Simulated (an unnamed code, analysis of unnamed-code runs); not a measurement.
# V_Na (0) in a 56-atom cell of Na2MoO4 (Fd-3m)

Wanted: the geometry of V_Na at charge 0 in Na2MoO4 (Fd-3m), and the states that it brings. We take a cell of 56 host atoms with 1 Na taken out.

Main program and level: unnamed code; plane-wave PAW DFT, PBEsol; relaxation and single points of a defect supercell.

### Step 1. The starting structure

The cell holds 55 atoms: 15 Na, 8 Mo and 32 O. Cell: a = 9.086 Å, b = 9.086 Å, c = 9.086 Å, α = 90.0°, β = 90.0°, γ = 90.0°. It derives from Na2MoO4 (space group Fd-3m). Nearest the centre at fractional (0.375, 0.625, 0.875): O24 at 2.39 Å, O33 at 2.39 Å, O43 at 2.39 Å, O53 at 2.39 Å, O29 at 2.39 Å, O49 at 2.39 Å, Na7 at 3.21 Å, Na4 at 3.21 Å.

Known beforehand: the electronic dielectric constant, 2.94, and the static one, 6.43, from a response run on this crystal (DFPT, PBEsol) at that run's own cell.

The cell's shortest repeat is 9.1 Å.

The run is spin-polarised, with the moment locked to 1 μB.

### Step 2. Relaxation, PBEsol

Each atom starts 0.05 Å or so off its site in a random direction: a symmetric start keeps its symmetry, and would miss off-centre moves and Jahn–Teller distortions. Forces are taken at the zone centre alone. The electron count is odd, so at least one spin is unpaired; this run locks the moment at 1 μB.

q0_M1.relax_smeared/input.yaml

```yaml
crystal:
  lattice:
    - [9.08573038, 0.0, 0.0]
    - [0.0, 9.08573038, 0.0]
    - [0.0, 0.0, 9.08573038]
  atoms:
    - { symbol: Na, position: [0.125, 0.125, 0.125] }
    - { symbol: Na, position: [0.125, 0.625, 0.625] }
    - { symbol: Na, position: [0.625, 0.125, 0.625] }
    - { symbol: Na, position: [0.625, 0.625, 0.125] }
    - { symbol: Na, position: [0.125, 0.375, 0.375] }
    - { symbol: Na, position: [0.125, 0.875, 0.875] }
    - { symbol: Na, position: [0.625, 0.375, 0.875] }
    - { symbol: Na, position: [0.625, 0.875, 0.375] }
    - { symbol: Na, position: [0.375, 0.375, 0.125] }
    - { symbol: Na, position: [0.375, 0.875, 0.625] }
    - { symbol: Na, position: [0.875, 0.375, 0.625] }
    - { symbol: Na, position: [0.875, 0.875, 0.125] }
    - { symbol: Na, position: [0.375, 0.125, 0.375] }
    - { symbol: Na, position: [0.375, 0.625, 0.875] }
    - { symbol: Na, position: [0.875, 0.125, 0.875] }
    - { symbol: Na, position: [0.875, 0.625, 0.375] }
    - { symbol: Mo, position: [0.0, 0.0, 0.5] }
    - { symbol: Mo, position: [0.0, 0.5, 0.0] }
    - { symbol: Mo, position: [0.5, 0.0, 0.0] }
    - { symbol: Mo, position: [0.5, 0.5, 0.5] }
    - { symbol: Mo, position: [0.25, 0.25, 0.75] }
    - { symbol: Mo, position: [0.25, 0.75, 0.25] }
    - { symbol: Mo, position: [0.75, 0.25, 0.25] }
    - { symbol: Mo, position: [0.75, 0.75, 0.75] }
    - { symbol: O, position: [0.36275759, 0.36275759, 0.86275759] }
    - { symbol: O, position: [0.36275759, 0.86275759, 0.36275759] }
    - { symbol: O, position: [0.86275759, 0.36275759, 0.36275759] }
    - { symbol: O, position: [0.86275759, 0.86275759, 0.86275759] }
    - { symbol: O, position: [0.38724241, 0.11275759, 0.11275759] }
    - { symbol: O, position: [0.38724241, 0.61275759, 0.61275759] }
    - { symbol: O, position: [0.88724241, 0.11275759, 0.61275759] }
    - { symbol: O, position: [0.88724241, 0.61275759, 0.11275759] }
    - { symbol: O, position: [0.11275759, 0.11275759, 0.38724241] }
    - { symbol: O, position: [0.11275759, 0.61275759, 0.88724241] }
    - { symbol: O, position: [0.61275759, 0.11275759, 0.88724241] }
    - { symbol: O, position: [0.61275759, 0.61275759, 0.38724241] }
    - { symbol: O, position: [0.11275759, 0.38724241, 0.11275759] }
    - { symbol: O, position: [0.11275759, 0.88724241, 0.61275759] }
    - { symbol: O, position: [0.61275759, 0.38724241, 0.61275759] }
    - { symbol: O, position: [0.61275759, 0.88724241, 0.11275759] }
    - { symbol: O, position: [0.13724241, 0.13724241, 0.86275759] }
    - { symbol: O, position: [0.13724241, 0.63724241, 0.36275759] }
    - { symbol: O, position: [0.63724241, 0.13724241, 0.36275759] }
    - { symbol: O, position: [0.63724241, 0.63724241, 0.86275759] }
    - { symbol: O, position: [0.13724241, 0.36275759, 0.63724241] }
    - { symbol: O, position: [0.13724241, 0.86275759, 0.13724241] }
    - { symbol: O, position: [0.63724241, 0.36275759, 0.13724241] }
    - { symbol: O, position: [0.63724241, 0.86275759, 0.63724241] }
    - { symbol: O, position: [0.38724241, 0.38724241, 0.38724241] }
    - { symbol: O, position: [0.38724241, 0.88724241, 0.88724241] }
    - { symbol: O, position: [0.88724241, 0.38724241, 0.88724241] }
    - { symbol: O, position: [0.88724241, 0.88724241, 0.38724241] }
    - { symbol: O, position: [0.36275759, 0.13724241, 0.63724241] }
    - { symbol: O, position: [0.36275759, 0.63724241, 0.13724241] }
    - { symbol: O, position: [0.86275759, 0.13724241, 0.13724241] }
    - { symbol: O, position: [0.86275759, 0.63724241, 0.63724241] }
  supercell: [1, 1, 1]
  defects: [{ vacancy: 13 }]
basis:
  ecutwfc: 420
  xc_grid: 2
hamiltonian:
  xc: pbesol
kpoints:
  mp_grid: { grid: [1, 1, 1] }
magnetization:
  spin_polarized: true
  initial_magnetization: 1
  spin_locking: { lock_magnetization: hard }
scf:
  occupations: { method: fermi_dirac, width: 0.01 }
  max_iter: 100
output:
  forces: true
  charged_corrections: { epsilon: 2.94, static_epsilon: 6.43 }
relax:
  f_tol: 0.01
  max_steps: 80
  random_displacement: { amplitude: 0.05, seed: 5385 }
checkpoint:
  write: "../q0_M1.relax_smeared.run"
  compress: false
  write_wavefunctions: true
  write_every: 100000
```

Command:

```console
dft run input.yaml --threads 4 --pin off --max-ram 7536MiB --backend cpu --events-out ev --progress --plain --runs-dir out
```

Numbers of over 12 decimals in the logs are rounded to 6 here.

Output:

```text
[... repeated set-up lines and file paths are left out, and long positions are rounded to six places ...]
Engine: dft, aarch64-unknown-linux-gnu
Pseudopotentials: kind: paw
Pseudopotential: Na, paw, valence charge 9, recommended cutoff 420 eV (normal), Na.paw
Pseudopotential: Mo, paw, valence charge 14, recommended cutoff 420 eV (normal), Mo.paw
Pseudopotential: O, paw, valence charge 6, recommended cutoff 420 eV (normal), O.paw
Functional definition: PBEsol
  exchange = pbesol_x
  correlation = pbesol_c
Crystal: 55 atoms, lattice volume = 750.032 Å³
Basis set: ecut = 420 eV, 14771 PW (Γ), exchange–correlation on 128×128×128 points (8 copies of the dense FFT grid, shifted against one another)
Bands: 275, of which v1, the nominal top of the filled ones, is band 220 counted from 1 (219 counted from 0)
Symmetry: 1 space group operations
k-points: 1
Non-local potential: Na, projectors of the file, l = 0: 3, l = 1: 2, l = 2: 1
Non-local potential: Mo, projectors of the file, l = 0: 3, l = 1: 2, l = 2: 2, l = 3: 1
Non-local potential: O, projectors of the file, l = 0: 2, l = 1: 2, l = 2: 1
PAW form: soft (Blöchl's): semilocal exchange-correlation on the pseudo side does not see the compensation charge
PAW frozen core: Na, regenerated for the run's functional, and the local potential with it (the file was generated under x = pbe(κ = 0.804, μ = 0.219515), c = pbe(β = 0.066725))
PAW frozen core: Mo, regenerated for the run's functional, and the local potential with it (the file was generated under x = pbe(κ = 0.804, μ = 0.219515), c = pbe(β = 0.066725))
PAW frozen core: O, regenerated for the run's functional, and the local potential with it (the file was generated under x = pbe(κ = 0.804, μ = 0.219515), c = pbe(β = 0.066725))
PAW one-centre angular grid: Na, 110 points (default); XC on 64 Gauss nodes
PAW one-centre angular grid: Mo, 590 points (default); XC on 64 Gauss nodes
PAW one-centre angular grid: O, 110 points (default); XC on 64 Gauss nodes
Initial density: superposition of atomic densities (chi_scale 0.1, normalization cell, long waves kept (reshape's long-wave potential 0.39 eV rms))
Starting moments: Σ|m| = 1 μB on 55 of 55 sites
Initial wavefunctions: pseudopotential atomic-orbital guess
Functional: x = pbesol(κ = 0.804, μ = 0.123457), c = pbesol(β = 0.046)
SCF iter   1: F=—  HF=-79261.295409 eV  |F-HF|=—  |Δ(HF+E_count)|=         —  Δρ=4.33e-2 (↑4.23e-2 ↓4.33e-2)  dr2=8.41e1  dr2_m=1.09e-1  M=1.000 μB ∫|m|=1.019 μB  β_m=0.30  ethr=3.10e-3  ⟨swp⟩=6.0  Hψ=2006  notcnv=0
preconditioner: auto → Resta (q_TF=auto, 2.495 Å⁻¹)  ε∞=4.5  [insulator: Δε(μ)=0.091 eV  Ē_g=11.641 eV  σ=0.010 eV  W_gap=0.98  n_scr=202 (ndim 8)  ℏωp=21.7 eV  f_vac=0.009  D(μ)=2.44/eV (n_scr^D=6)  ε∞_Penn≈4.5]
spin=Collinear: Resta preconditioning applied to the charge; magnetization (m = ρ↑ − ρ↓) channel mixes plain (no charge-response kernel on spin).
SCF iter   2: F=—  HF=-79271.421702 eV  |F-HF|=—  |Δ(HF+E_count)|=    1.01e1  Δρ=2.84e-2 (↑2.80e-2 ↓2.84e-2)  dr2=3.87e1  dr2_m=5.63e-2  M=1.000 μB ∫|m|=1.022 μB  β_m=0.58  ethr=3.10e-3  ⟨swp⟩=2.0  Hψ=990  notcnv=0  defer=100
SCF iter   3: F=—  HF=-79293.409174 eV  |F-HF|=—  |Δ(HF+E_count)|=    2.20e1  Δρ=8.28e-3 (↑7.65e-3 ↓8.28e-3)  dr2=2.79e0  dr2_m=2.28e-2  M=1.000 μB ∫|m|=1.136 μB  β_m=0.72  ethr=3.10e-3  ⟨swp⟩=3.0  Hψ=994  notcnv=0  defer=100
SCF iter   4: F=—  HF=-79292.926119 eV  |F-HF|=—  |Δ(HF+E_count)|=   4.83e-1  Δρ=3.18e-3 (↑2.63e-3 ↓3.18e-3)  dr2=2.69e-1  dr2_m=1.14e-2  M=1.000 μB ∫|m|=1.214 μB  β_m=0.79  ethr=6.35e-4  ⟨swp⟩=4.0  Hψ=778  notcnv=0  defer=92
SCF iter   5: F=—  HF=-79293.040040 eV  |F-HF|=—  |Δ(HF+E_count)|=         —  Δρ=1.31e-3 (↑1.18e-3 ↓1.31e-3)  dr2=4.08e-2  dr2_m=1.98e-3  M=1.000 μB ∫|m|=1.236 μB  β_m=0.79  ethr=6.13e-5  ⟨swp⟩=4.5  Hψ=963  notcnv=0  defer=92
SCF iter   6: F=—  HF=-79293.046032 eV  |F-HF|=—  |Δ(HF+E_count)|=   5.99e-3  Δρ=5.05e-4 (↑4.60e-4 ↓5.05e-4)  dr2=6.65e-3  dr2_m=2.00e-4  M=1.000 μB ∫|m|=1.238 μB  β_m=0.90  ethr=9.30e-6  ⟨swp⟩=3.0  Hψ=767  notcnv=0  defer=92
SCF iter   7: F=—  HF=-79293.050337 eV  |F-HF|=—  |Δ(HF+E_count)|=   4.31e-3  Δρ=2.06e-4 (↑1.97e-4 ↓2.06e-4)  dr2=7.52e-4  dr2_m=3.29e-5  M=1.000 μB ∫|m|=1.240 μB  β_m=0.89  ethr=1.52e-6  ⟨swp⟩=3.0  Hψ=804  notcnv=0  defer=92
SCF iter   8: F=—  HF=-79293.050660 eV  |F-HF|=—  |Δ(HF+E_count)|=   3.23e-4  Δρ=8.01e-5 (↑6.82e-5 ↓8.01e-5)  dr2=1.24e-4  dr2_m=6.10e-6  M=1.000 μB ∫|m|=1.240 μB  β_m=0.89  ethr=1.71e-7  ⟨swp⟩=2.0  Hψ=814  notcnv=0  defer=92
SCF iter   9: F=—  HF=-79293.050739 eV  |F-HF|=—  |Δ(HF+E_count)|=   7.91e-5  Δρ=3.08e-5 (↑2.19e-5 ↓3.08e-5)  dr2=2.12e-5  dr2_m=1.42e-6  M=1.000 μB ∫|m|=1.240 μB  β_m=0.95  ethr=2.82e-8  ⟨swp⟩=2.0  Hψ=803  notcnv=0  defer=92
SCF iter  10: F=—  HF=-79293.050758 eV  |F-HF|=—  |Δ(HF+E_count)|=   1.87e-5  Δρ=1.08e-5 (↑9.66e-6 ↓1.08e-5)  dr2=4.17e-6  dr2_m=6.20e-8  M=1.000 μB ∫|m|=1.240 μB  β_m=0.97  ethr=4.82e-9  ⟨swp⟩=2.0  Hψ=920  notcnv=0  defer=92
SCF iter  11: F=—  HF=-79293.050762 eV  |F-HF|=—  |Δ(HF+E_count)|=   4.36e-6  Δρ=9.79e-6 (↑5.90e-6 ↓9.79e-6)  dr2=1.56e-6  dr2_m=9.99e-8  M=1.000 μB ∫|m|=1.239 μB  β_m=0.92  ethr=9.49e-10  ⟨swp⟩=2.0  Hψ=806  notcnv=0  defer=92
SCF iter  12: F=—  HF=-79293.050763 eV  |F-HF|=—  |Δ(HF+E_count)|=   8.85e-7  Δρ=3.17e-6 (↑2.83e-6 ↓3.17e-6)  dr2=2.25e-7  dr2_m=1.57e-8  M=1.000 μB ∫|m|=1.239 μB  β_m=0.94  ethr=3.56e-10  ⟨swp⟩=2.0  Hψ=805  notcnv=0  defer=92
SCF iter  13: F=—  HF=-79293.050763 eV  |F-HF|=—  |Δ(HF+E_count)|=   2.19e-7  Δρ=6.03e-6 (↑1.38e-6 ↓6.03e-6)  dr2=5.32e-7  dr2_m=4.86e-8  M=1.000 μB ∫|m|=1.239 μB  β_m=0.93  ethr=5.12e-11  ⟨swp⟩=1.0  Hψ=1448  notcnv=0
SCF iter  14: F=-79293.050763 eV  HF=-79293.050763 eV  |F-HF|=5.31e-8  |Δ(HF+E_count)|=   8.02e-9  Δρ=2.48e-6 (↑6.89e-7 ↓2.48e-6)  dr2=6.82e-8  dr2_m=8.84e-9  M=1.000 μB ∫|m|=1.239 μB  ethr=5.12e-11  ⟨swp⟩=2.0  Hψ=979  notcnv=0
SCF 1 converged in 14 iterations: F = -79293.050763 eV  dr2 = 6.82e-8
  greatest PAW one-centre occupation: 0.999 electrons in one spin orbital (limit 2), on the Na atom at site 0 (counted from 0), in its partial waves of l = 0
relax step   1: F+E_penalty+E_count = -79293.05076322 eV  Δ(F+E_penalty+E_count) = +0.000e0 eV  max|allowed force component| = 3.636e0 eV/Å  Δτ_max = 0.0000 Å  (14 SCF iters, dr2 threshold 2.50e-6 eV, accepted)
[... the SCF cycles and remarks between the steps are left out from here to the last step ...]
relax step   2: F+E_penalty+E_count = -79294.33110486 eV  Δ(F+E_penalty+E_count) = -1.280e0 eV  max|allowed force component| = 9.686e-1 eV/Å  Δτ_max = 0.1253 Å  (14 SCF iters, dr2 threshold 1.00e-4 eV, accepted)
relax step   3: F+E_penalty+E_count = -79294.49743696 eV  Δ(F+E_penalty+E_count) = -1.663e-1 eV  max|allowed force component| = 1.130e-1 eV/Å  Δτ_max = 0.0922 Å  (7 SCF iters, dr2 threshold 5.86e-5 eV, accepted)
relax step   4: F+E_penalty+E_count = -79294.50858223 eV  Δ(F+E_penalty+E_count) = -1.115e-2 eV  max|allowed force component| = 6.566e-2 eV/Å  Δτ_max = 0.0310 Å  (8 SCF iters, dr2 threshold 7.98e-7 eV, accepted)
relax step   5: F+E_penalty+E_count = -79294.50994120 eV  Δ(F+E_penalty+E_count) = -1.359e-3 eV  max|allowed force component| = 8.732e-3 eV/Å  Δτ_max = 0.0105 Å  (7 SCF iters, dr2 threshold 2.69e-7 eV, accepted)
iter 1 solved again at ethr=4.50e-12 eV; its pass at ethr=3.10e-3 eV (dr2=1.98e-8 eV) is discarded
SCF iter   1: F=—  HF=-79294.509941 eV  |F-HF|=—  |Δ(HF+E_count)|=         —  Δρ=1.05e-6 (↑6.15e-7 ↓1.05e-6)  dr2=1.98e-8  dr2_m=1.56e-9  M=1.000 μB ∫|m|=1.246 μB  β_m=0.65  ethr=4.50e-12  ⟨swp⟩=1.0  Hψ=1488  notcnv=0  defer=90
SCF iter   2: F=-79294.509941 eV  HF=-79294.509941 eV  |F-HF|=1.08e-8  |Δ(HF+E_count)|=   8.45e-9  Δρ=1.14e-6 (↑4.34e-7 ↓1.14e-6)  dr2=1.89e-8  dr2_m=1.81e-9  M=1.000 μB ∫|m|=1.246 μB  ethr=4.50e-12  ⟨swp⟩=1.0  Hψ=1275  notcnv=0
the starting moments were not kept: 6 of 55 ended reversed and 0 kept their direction, counting a site from 0.1 of the cell's largest site moment. [...]
SCF 6 converged in 2 iterations: F = -79294.509941 eV  dr2 = 1.89e-8
relax step   6: F+E_penalty+E_count = -79294.50994127 eV  Δ(F+E_penalty+E_count) = -7.535e-8 eV  max|allowed force component| = 8.715e-3 eV/Å  Δτ_max = 0.0000 Å  (2 SCF iters, accepted)
NSCF: frozen V_eff on 1 k-points
the band table was solved once a step of the walk had ended and its energy, with any forces and stress, was formed, with the checks that follow a solve (1963 applications of the Hamiltonian). They found nothing against the state; [...]
SCF converged after 2 iterations
Magnetization: 1.0000 μB (220.0000 up, 219.0000 down)
Absolute magnetization: 1.2460 μB (∫|ρ↑−ρ↓|, with the PAW one-centre terms)
Spin contamination: 0.0010 ħ² per cell (⟨S²⟩ above its minimum at these occupations)
Per-site moments (μB) at R_I (Å): [(-3.8699118702626934e-5, 0.981569), (-2.8175028809929374e-5, 0.962634), (-3.8481023290994316e-5, 0.981563), [... 52 left out ...]
Free energy (F): -79294.509941 eV
Harris-Foulkes:  -79294.509941 eV  (|F-HF|=1.08e-8)
Internal energy: -79294.492959 eV  (E = F + TS)
E sigma→0 (E₀):  -79294.501450 eV
Entropy (-TS):   -0.016982 eV (-0.309 meV/atom)
Fermi energy:    3.956330 (↑ 6.145029, ↓ 3.956330) eV
--- Per-component energies (eV) ---
  E_band       = -5473.298930
  E_kinetic    = 10896.463978
  E_local      = -41730.317790  (includes V_loc(G=0)·N_el)
  E_nonlocal   = 4428.858265
  E_hartree    = 14670.608673
  E_xc         = -4349.172945
  E_vxc        = -5539.078824  (∫ρ·V_xc dr)
  E_paw        = -33813.761286  (= ΣΔE_a)
  E_vpaw       = -2870.524751  (= ΣTr[D̂ρ^β])
  E_aug_tail   = 0.079974  (compensation charges beyond the density's cutoff)
  E_ewald      = -29400.875843
  E_core_change = 3.624014  (= ΣΔE_core)
  E_smearing   = -0.016982  (= −TS)
  E_closure    = -0.000000  (closes the sum)
  Σ components = -79294.509941   (vs F -79294.509941, Δ=0.00e0)
--- Forces (eV/Å), atoms counted from 1 ---
  atom   1  Na    -0.00039954    -0.00005233    -0.00015084
  atom   2  Na    -0.00028814     0.00064279     0.00022332
  [... 1 atom left out ...]
  atom   4  Na     0.00090712    -0.00106081     0.00157723
  [... 1 atom left out ...]
  atom   6  Na    -0.00158671     0.00183794    -0.00130376
  atom   7  Na     0.00092505    -0.00175147     0.00124419
  [... 16 atoms left out ...]
  atom  24  O      0.00297427     0.00219942     0.00313178
  [... 4 atoms left out ...]
  atom  29  O     -0.00064947     0.00050548     0.00217634
  [... 3 atoms left out ...]
  atom  33  O      0.00049067    -0.00055004    -0.00059154
  [... 9 atoms left out ...]
  atom  43  O     -0.00238835    -0.00033911     0.00045397
  [... 5 atoms left out ...]
  atom  49  O     -0.00139619    -0.00268893    -0.00182870
  [... 3 atoms left out ...]
  atom  53  O     -0.00137341     0.00263520     0.00006081
  [... 2 atoms left out ...]
  max |Σ_I F_I| component: 4.13e-5 eV/Å
--- Band table (eV) ---
  k-point 0 ↑: bands = ["-56.2795", "-56.2792", "-56.2326", "-56.2323", [... 267 left out ...] "14.0017", "14.0479", "14.0481", "14.0981"]
  k-point 0 ↓: bands = ["-56.2855", "-56.2852", "-56.2419", "-56.2416", [... 267 left out ...] "14.0068", "14.0554", "14.0555", "14.1051"]
--- Relaxed structure (6 steps of the walk, 6 accepted, 0 SCFs on fresh bases) ---
  F+E_penalty+E_count = -79294.50994127 eV   max|allowed force component| = 8.715e-3 eV/Å
  atoms:
    - { symbol: Na, position: [0.126202, 0.125142, 0.124057] }
    - { symbol: Na, position: [0.135551, 0.619831, 0.635268] }
    [... 1 atom left out ...]
    - { symbol: Na, position: [0.614886, 0.630512, 0.114616] }
    [... 1 atom left out ...]
    - { symbol: Na, position: [0.135601, 0.864814, 0.880395] }
    - { symbol: Na, position: [0.614962, 0.385492, 0.869544] }
    [... 16 atoms left out ...]
    - { symbol: O, position: [0.360821, 0.349571, 0.860489] }
    [... 4 atoms left out ...]
    - { symbol: O, position: [0.389692, 0.610719, 0.599205] }
    [... 3 atoms left out ...]
    - { symbol: O, position: [0.099606, 0.610708, 0.889442] }
    [... 9 atoms left out ...]
    - { symbol: O, position: [0.650969, 0.639609, 0.860559] }
    [... 5 atoms left out ...]
    - { symbol: O, position: [0.389674, 0.900784, 0.889420] }
    [... 3 atoms left out ...]
    - { symbol: O, position: [0.360756, 0.639525, 0.150692] }
    [... 2 atoms left out ...]
```

It took 61 s on 4 threads of Arm Neoverse V2, shared host; peak memory 1.5 GiB.

Step by step:

```csv
step,energy less that of the first step (eV),largest force component (eV/Å)
1,0.0000,3.6357
2,-1.2803,0.9686
3,-1.4467,0.1130
4,-1.4578,0.0657
5,-1.4592,0.0087
6,-1.4592,0.0087
```

The atoms that moved most (Å, from the sites as typed, ahead of the random displacement, the mean shift of all atoms taken out):

```
atom      dx      dy      dz  length
 Na4  -0.094   0.049  -0.094   0.142
 Na6   0.094  -0.094   0.049   0.142
Na10   0.049  -0.094   0.094   0.142
 Na7  -0.094   0.094  -0.049   0.141
 Na9  -0.049   0.093  -0.094   0.141
 Na2   0.093  -0.048   0.094   0.141
 O29   0.020  -0.020  -0.123   0.126
 O53  -0.021   0.019   0.122   0.126
```

The largest force component ends at 0.0087 eV/Å, within the tolerance of 0.01 eV/Å. The energy fell by 1.46 eV, counted from the randomly displaced start.

Neighbours of the ideal centre at the end:

```csv
atom,distance (Å)
O33,2.509
O24,2.509
O53,2.512
O49,2.513
O29,2.513
O43,2.514
Na2,3.079
Na6,3.079
Na9,3.079
Na7,3.081
Na4,3.081
Na10,3.081
```

(Continued in part 2 of 2.)

[Logs are printed without paths, hosts, clocks, repeated set-up lines and the standing remarks that a program may print on its own settings, such as how far it seeks lower states.]

[Hosts, paths, dates, database ids (printed as entryN), source tags and the programs' standing remarks are cut or masked in the printed files.]

[A defect's name tells the site on which it was built; relaxed atoms can leave that site.]

[For some hosts the program warned that the k-mesh of the response run may be too coarse for force constants and the static dielectric constant; such warnings are not shown here.]
